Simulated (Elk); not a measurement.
# Bands of NaTiS2 in the lowest magnetic state tried

Aim: the bands and densities of states of NaTiS2 in the lowest state of several starts.

Method: PBE with U = 3.90 eV, J = 0.90 eV on Ti d; all-electron APW+lo, Dirac cores, scalar-relativistic bands, in Elk 11.2.3 (patched build).

### 1. Starting point

Symmetry: R-3m, No. 166, trigonal system. Conventional cell: a = 3.469 Å, b = 3.469 Å, c = 20.580 Å, α = 90.00°, β = 90.00°, γ = 120.00°. Na has 6 S at 2.98 Å nearest. Nearest to Ti lie 6 S at 2.35 Å. Nearest to S lie 3 Ti at 2.35 Å and 3 Na at 2.98 Å. Farther neighbours and most contacts between anions are not listed.

### 2. The magnetic state

Bands and densities of states are read from a converged potential, so the magnetic state comes first.

This is the lowest of the starts that converged (ferro +).

Moments are seeded by fields in the spheres (the last three columns under atoms), set against the wanted direction and reduced each loop.

Input file elk.in:

```
tasks
  0
  33
  73

xctype
  20

rgkmax
  7.0

nempty
  12

swidth
  0.002

reducebf
  0.6

epsengy
  1e-05

maxscl
  100

lmaxi
  3

spinpol
  .true.

sppath
  './'

avec
  3.27772996316 1.89239827655 12.96352121493
  -3.27772996316 1.89239827655 12.96352121493
  0.00000000000 -3.78479655309 12.96352121493

atoms
  3
  'Na.in'
  1
  0.5000000000 0.5000000000 0.5000000000   0.000000 0.000000 0.000000
  'Ti.in'
  1
  0.0000000000 0.0000000000 0.0000000000   0.000000 0.000000 -0.100000
  'S.in'
  2
  0.2740000000 0.2740000000 0.2740000000   0.000000 0.000000 0.000000
  0.7260000000 0.7260000000 0.7260000000   0.000000 0.000000 0.000000

ngridk
  6 6 6

dft+u
  1 1
  2 2 0.143322 0.033074

plot3d
  0 0 0
  1 0 0
  0 1 0
  0 0 1
  36 36 36
```

On the command line:

```
> OMP_NUM_THREADS=4 elk
```

Numbers of over 12 decimals in the logs are rounded to 6 here.

The program printed:

```text
Warning(gndstate): core states of species 3 leak from the muffin-tin :   0.1439969027E-03
Warning(gndstate): forces or DFT+U at lmaxo under 8 : 6
  [figures from our tests cut]: type lmaxo 8 and lmaxapw 10

--- INFO.OUT ---
┌─────────────────────────┐
│ Elk code version 11.2.3 │
└─────────────────────────┘

All units are atomic (Hartree, Bohr, etc.)

┌─────────────────────────────────────────────────┐
│ Ground-state run starting from atomic densities │
└─────────────────────────────────────────────────┘

Lattice vectors :
   3.277729963       1.892398277       12.96352121
  -3.277729963       1.892398277       12.96352121
   0.000000000      -3.784796553       12.96352121

Species : 1 (Na)
 parameters loaded from : Na.in
 name : sodium
 nuclear charge    :   -11.00000000
 electronic charge :    11.00000000
 atomic mass :    41907.78703
 muffin-tin radius :    2.200000000
 number of radial points in muffin-tin :    793
 inner part over the whole radius :   0.9883648912E-02
 number on inner part of muffin-tin    :    551
 approximate nuclear radius :   0.5574345702E-04
 number of mesh points to nuclear radius :    238
 atomic positions (lattice), magnetic fields (Cartesian) :
  1 :   0.00000000  0.00000000  0.00000000    0.00000000  0.00000000  0.00000000

Species : 2 (Ti)
 parameters loaded from : Ti.in
 name : titanium
 nuclear charge    :   -22.00000000
 electronic charge :    22.00000000
 atomic mass :    87256.20317
 muffin-tin radius :    2.286652169
 number of radial points in muffin-tin :    993
 inner part over the whole radius :   0.9972933542E-02
 number on inner part of muffin-tin    :    698
 approximate nuclear radius :   0.6805665174E-04
 number of mesh points to nuclear radius :    326
 atomic positions (lattice), magnetic fields (Cartesian) :
  1 :   0.50000000  0.50000000  0.50000000    0.00000000  0.00000000 -0.10000000

Species : 3 (S)
 parameters loaded from : S.in
 name : sulphur
 nuclear charge    :   -16.00000000
 electronic charge :    16.00000000
 atomic mass :    58450.91931
 muffin-tin radius :    2.096097821
 number of radial points in muffin-tin :    793
 inner part over the whole radius :   0.9844633046E-02
 number on inner part of muffin-tin    :    553
 approximate nuclear radius :   0.6195814986E-04
 number of mesh points to nuclear radius :    251
 atomic positions (lattice), magnetic fields (Cartesian) :
  1 :  -0.22600000 -0.22600000 -0.22600000    0.00000000  0.00000000  0.00000000
  2 :   0.22600000  0.22600000  0.22600000    0.00000000  0.00000000  0.00000000

Total number of atoms per unit cell :    4
Total muffin-tin volume :    171.8381520
 ratio of muffin-tin to unit cell volume :   0.3561718937

Spin treatment :
 spin-polarised
 global magnetic field (Cartesian) :    0.000000000       0.000000000       0.000000000
 collinear magnetisation in z-direction

Number of Bravais lattice symmetries :   12
Number of crystal symmetries         :   12
Crystal has inversion symmetry
Real symmetric eigensolver will be used

k-point grid :      6     6     6
k-point offset :    0.000000000       0.000000000       0.000000000
k-point set is reduced with full crystal symmetry group
Total number of k-points :       32

Muffin-tin radius times maximum |G+k| :    7.000000000
 using average radius
Maximum |G+k| for APW functions       :    3.226234704
Maximum (1/2)|G+k|²                   :    5.204295183
Maximum |G| for potential and density :    12.00000000
Constant for pseudocharge density :    7
 order of it for each species :   14  14  14
 order of it for pair densities of each species (exact exchange by exxq0 0: 14) :   10  11   9
Radial integration step length :    1

G-vector grid sizes :     54    54    54
Number of G-vectors :    14137

Maximum angular momentum used for
 APW functions            :    8
 outer part of muffin-tin :    6
 inner part of muffin-tin :    3

Number of empty states         :     48
Total number of valence states :    130
Total number of core states    :     32

Third-order local-orbitals added for an l without core states : T
Total number of local-orbitals :     39

Exchange-correlation functional :     20     0     0
 Perdew-Burke-Ernzerhof, Phys. Rev. Lett. 77, 3865 (1996)
 gradient requirement :    1
 generalised gradient approximation (GGA)

DFT+U calculation
 fully localised limit (FLL)
 see Phys. Rev. B 52, R5467 (1995)
 species : 2 (Ti), l = 2, U =   0.14332200, J =   0.03307400

Smearing type :    3
 Fermi-Dirac
Smearing width :   0.2000000000E-02
Effective electronic temperature (K) :    631.5500496

Mixing type :    3
 Broyden mixing, J. Phys. A: Math. Gen. 17, L317 (1984)

Kohn-Sham potential initialised from atomic data

┌──────────────────────────────┐
│ Self-consistent loop started │
└──────────────────────────────┘

┌─────────────────┐
│ Loop number : 1 │
└─────────────────┘

Energies :
 Fermi                       :     0.122285
 sum of occupied eigenvalues :     -1035.3392702992
 electron kinetic            :      1826.8982462011
 core electron kinetic       :      1681.6267506534
 Coulomb                     :     -3534.4523713559
 Coulomb potential           :     -2713.7643481233
 nuclear-nuclear             :     -267.01906107366
 electron-nuclear            :     -3828.6468389560
 Hartree                     :      561.21352867379
 Madelung                    :     -2177.5701972943
 xc potential                :     -148.44293612031
 xc effective B-field        :    -0.16624528736898E-01
 external B-field            :      0.000000
 exchange                    :     -105.52283686015
 correlation                 :     -2.638061
 DFT+U                       :     0.23035940782154E-01
 electron entropic           :    -0.41326634392854E-03
 total energy                :     -1815.6924000625
 (external B-field energy excluded from total)

Density of states at Fermi energy :    27.10682195
 (states/Hartree/unit cell)

Estimated indirect band gap :   0.7685625966E-02
 from k-point 31 to k-point 31
Estimated direct band gap   :   0.7685625966E-02
 at k-point 31

Charges :
 core                        :    32.00000000
 valence                     :    33.00000000
 interstitial                :    5.715871338
 muffin-tins (core leakage)
  species : 1 (Na)
   atom 1                    :    9.987712528     ( -0.9715865801E-07)
  species : 2 (Ti)
   atom 1                    :    20.21621430     ( -0.2160515997E-06)
  species : 3 (S)
   atom 1                    :    14.54010092     (  0.1415154831E-03)
   atom 2                    :    14.54010092     (  0.1415154831E-03)
 total in muffin-tins        :    59.28412866
 total calculated charge     :    64.99827723
 total charge                :    65.00000000
 error                       :   0.1722768573E-02

Moments :
 interstitial                :   0.2060169555
 muffin-tins
  species : 1 (Na)
   atom 1                    :   0.1738571898E-02
  species : 2 (Ti)
   atom 1                    :   0.8108753427
  species : 3 (S)
   atom 1                    :  -0.1101896265E-01
   atom 2                    :  -0.1101896265E-01
 total in muffin-tins        :   0.7905759893
 total moment                :   0.9965929448

[... earlier loops left out ...]

┌──────────────────┐
│ Loop number : 60 │
└──────────────────┘

Energies :
 Fermi                       :     0.242323
 sum of occupied eigenvalues :     -1028.1863410665
 electron kinetic            :      1827.2355385215
 core electron kinetic       :      1681.0332840835
 Coulomb                     :     -3533.9133846612
 Coulomb potential           :     -2715.6012662193
 nuclear-nuclear             :     -267.01906107366
 electron-nuclear            :     -3825.6818804728
 Hartree                     :      558.78755688522
 Madelung                    :     -2176.1127515516
 xc potential                :     -139.79551255959
 xc effective B-field        :    -0.25100816890284E-01
 external B-field            :      0.000000
 exchange                    :     -105.45785339110
 correlation                 :     -2.635577
 DFT+U                       :     0.36667143041330E-01
 electron entropic           :    -0.46273608395272E-04
 total energy                :     -1814.7346561028
 (external B-field energy excluded from total)

Density of states at Fermi energy :    2.428655939
 (states/Hartree/unit cell)

Estimated indirect band gap :   0.8877537738E-02
 from k-point 32 to k-point 29
Estimated direct band gap   :   0.1533163847E-01
 at k-point 32

Charges :
 core                        :    32.00000000
 valence                     :    33.00000000
 interstitial                :    5.915605552
 muffin-tins (core leakage)
  species : 1 (Na)
   atom 1                    :    10.03382880     ( -0.9715865756E-07)
  species : 2 (Ti)
   atom 1                    :    20.26470687     ( -0.2161102710E-06)
  species : 3 (S)
   atom 1                    :    14.39292939     (  0.1439969027E-03)
   atom 2                    :    14.39292939     (  0.1439969027E-03)
 total in muffin-tins        :    59.08439445
 total calculated charge     :    64.99825292
 total charge                :    65.00000000
 error                       :   0.1747079014E-02

Moments :
 interstitial                :   0.2326154387
 muffin-tins
  species : 1 (Na)
   atom 1                    :   0.8117665351E-02
  species : 2 (Ti)
   atom 1                    :   0.7493267484
  species : 3 (S)
   atom 1                    :   0.2742883547E-02
   atom 2                    :   0.2742883547E-02
 total in muffin-tins        :   0.7629301809
 total moment                :   0.9955456196

┌──────────────────────────────┐
│ Self-consistent loop stopped │
└──────────────────────────────┘

Warning : core states of species 3 leak from the muffin-tin :   0.1439969027E-03

Warning : forces or DFT+U at lmaxo under 8 : 6

Wrote STATE.OUT
```

The job ended after 6.8 min (4 threads of Arm Neoverse V1, shared host; peak memory 0.34 GiB; 26 min of CPU time).

Spin moment in the muffin-tin sphere by atom:

```tsv
atom	spin moment in the muffin-tin sphere (μB)
Na1	0.008
Ti2	0.749
S3	0.003
S4	0.003
```

Read from the output:

| Quantity | Value |
| --- | --- |
| density of states at the Fermi level | 0.08925 states/eV/cell |
| moment between the spheres | 0.2326 μB |
| magnetization | 0.9955 μB |
| final state | ferromagnetic |

### 3. Bands and density of states

The potential is kept. Point names follow a standard table for this cell's lattice and can differ from other conventions. The density of states is interpolated from the levels on the mesh (so its value at the Fermi level can differ from the smeared one of the ground-state run), and the bands are solved anew along a path of special points.

Edit elk.in of step 2 so:

```diff
@@ -1,5 +1,5 @@
 tasks
-  0
-  33
-  73
+  10
+  20
+  15
 
@@ -47,3 +47,3 @@
   1
-  0.0000000000 0.0000000000 0.0000000000   0.000000 0.000000 -0.100000
+  0.0000000000 0.0000000000 0.0000000000   0.000000 0.000000 -0.000100
   'S.in'
@@ -60,7 +60,14 @@
 
-plot3d
-  0 0 0
-  1 0 0
-  0 1 0
-  0 0 1
-  36 36 36
+wplot
+  300 60 1
+  -0.35000 0.25000
+
+plot1d
+  7 84
+  0.00000000 0.00000000 0.00000000
+  0.50000000 0.50000000 0.50000000
+  0.81912681 0.18087319 0.50000000
+  0.50000000 -0.18087319 0.18087319
+  0.50000000 0.00000000 0.00000000
+  0.00000000 0.00000000 0.00000000
+  0.34043660 -0.34043660 0.00000000
```

On the command line:

```
> OMP_NUM_THREADS=4 elk
```

The program printed:

```text
┌─────────────────────────────────┐
│ Elk code version 11.2.3 started │
└─────────────────────────────────┘

Info(readinput): the functional depends on the density's gradient
 muffin-tin radial points multiplied by    2.00000
 (not where nrmtscf is given)

┌───────────────────┐
│ Current task : 10 │
└───────────────────┘
Info(checkmt): changed muffin-tin radius of species 2 (Ti) from   2.4000 to   2.2867
Info(checkmt): changed muffin-tin radius of species 3 (S) from   2.2000 to   2.0961

Info(findsymcrys): atomic basis shift (lattice) :
  0.5000000000      0.5000000000      0.5000000000
See GEOMETRY.OUT for new atomic positions

Info(writedos):
 Total density of states written to TDOS.OUT

 Partial density of states written to PDOS_Sss_Aaaaa.OUT
 for all species and atoms

 Spin-quantisation axis :    0.000000000       0.000000000       1.000000000

 Eigenvalues of a random matrix symmetrised with the site
 symmetries in the Yₗₘ basis written to ELMIREP.OUT for all
 species and atoms. Degenerate eigenvalues correspond to
 irreducible representations of each site symmetry group

 Interstitial density of states written to IDOS.OUT

 Fermi energy is at zero in plots

 DOS units are states/Hartree/unit cell

┌───────────────────┐
│ Current task : 20 │
└───────────────────┘

Info(bandstr):
 Band structure plot written to BAND.OUT

 Fermi energy is at zero in plot

 Vertex location lines written to BANDLINES.OUT

┌───────────────────┐
│ Current task : 15 │
└───────────────────┘

Info(writelsj):
 muffin-tin L, S and J expectation values written to LSJ.OUT

┌──────────────────┐
│ Elk code stopped │
└──────────────────┘
```

Elapsed: 43 s, on 4 threads; peak memory 0.5 GiB.

Electronic bands along the path, in eV, zero at the Fermi level; # counts the bands kept:

```tsv
point	up #6	up #7	up #8	up #9	down #6	down #7	down #8	down #9
Γ	-1.50	-0.81	0.32	0.33	-1.49	0.73	0.73	0.95
halfway	-1.51	-0.36	0.33	0.33	-1.50	0.73	0.74	1.65
T	-1.52	-0.09	0.33	0.33	-1.51	0.74	0.74	2.52
0.53 of the way	-2.52	-0.30	0.34	1.01	-2.44	0.66	1.16	2.58
H2	-3.65	-1.01	1.20	1.21	-3.55	1.57	1.68	2.00
halfway	-3.71	-1.01	1.21	1.23	-3.61	1.59	1.69	2.00
H0	-3.65	-1.01	1.20	1.21	-3.55	1.57	1.68	2.00
0.45 of the way	-3.70	-0.85	1.08	1.09	-3.60	1.36	1.57	2.13
L	-3.25	-0.87	0.75	1.04	-3.21	0.56	1.58	2.42
halfway	-2.22	-0.70	0.74	1.13	-2.15	0.68	1.60	1.75
Γ	-1.50	-0.81	0.32	0.33	-1.49	0.73	0.73	0.95
0.48 of the way	-2.24	-0.56	0.96	0.97	-2.17	1.14	1.34	2.00
S0	-3.71	-1.01	1.21	1.23	-3.61	1.60	1.69	2.00
```

The density of states has structure finer than the step of the table below, so its rows give means over 1 eV, whole bins alone (the curve runs from -9.52 to 6.75 eV). Peaks (eV: height): up -5.7: 3.62, -4.1: 3.56, -0.8: 2.86, 1.0: 5.30; down -4.0: 3.64, 1.5: 3.83, 2.3: 3.51, 3.5: 3.60; Na1 p up 2.7: 0.0339, 3.2: 0.0664, 4.8: 0.0483, 6.3: 0.0535; Na1 p down 2.3: 0.0409, 3.5: 0.0639, 5.1: 0.0605, 6.5: 0.0609; Ti2 d up -4.1: 0.627, -0.8: 1.88, 1.0: 3.87, 3.3: 1.24.

Table of density of states by energy, zero at the Fermi level; means over each step; 7 of 8 lines; values in states/eV/cell:

```tsv
energy (eV)	up	down	Na1 p up	Na1 p down	Ti2 d up	Ti2 d down	S3 p up
-8	0	0	0	0	0	0	0
-7	0.0872	0.0187	1.8e-4	3.8e-5	0.00594	0.00108	0.0168
-6	1.66	1.39	0.00577	0.00466	0.121	0.0846	0.334
-5	1.14	0.954	0.00417	0.00369	0.165	0.0806	0.239
-4	1.42	1.79	0.00364	0.00581	0.219	0.251	0.340
-3	1.37	1.45	0.00509	0.00520	0.0878	0.0886	0.363
-2	0.332	0.399	9.9e-4	0.00133	0.0165	0.0152	0.0976
-1	0.824	6.9e-5	0.00177	0	0.533	0	0.0293
0	0.281	0.0551	7.8e-4	1.9e-4	0.168	0.0243	0.0120
1	1.89	1.65	0.00550	0.00518	1.28	0.968	0.0591
2	0.527	1.29	0.00542	0.0113	0.205	0.690	0.0239
3	1.61	1.45	0.0329	0.0193	0.721	0.787	0.0828
4	0.876	1.54	0.0173	0.0284	0.308	0.652	0.0632
5	0.732	0.593	0.0288	0.0243	0.0860	0.111	0.0279
6	0.891	0.808	0.0293	0.0278	0.0750	0.0769	0.0306
```

### 4. What came out

```
state          : ferromagnetic
largest moment : 0.749 μB
```

Right at the Fermi level (the table gives means over its steps) the density of states is 5.5e-17 states/eV a cell for spin up and 0 for spin down: a gap in both channels. Within the window shown, the centres of the Ti2 d states of the two spins lie 0.96 eV apart, a rough measure of the splitting of the spins, to which the U adds. The state is the lowest of the starts that converged. These are Kohn–Sham levels without spin–orbit coupling. With a GGA and lmaxo under 10 this build's totals carry angular errors that reach some ten meV an atom in oxides, so smaller differences are in doubt. Under a U a part-filled d shell can order its orbitals; no such lower state was searched for, and the cell's symmetry can forbid it.

[Logs and program files are shortened in this print: banners, set-up blocks, solver, clock and traceback lines can be left out without a mark of their own.]

[Logs are printed without paths, hosts, clocks, repeated set-up lines and the standing remarks that a program may print on its own settings, such as how far it seeks lower states.]

[Hosts, paths, dates, database ids (printed as entryN), source tags and the programs' standing remarks are cut or masked in the printed files.]

[Where a cell is said to come from a database of computed structures, the database is the Materials Project.]
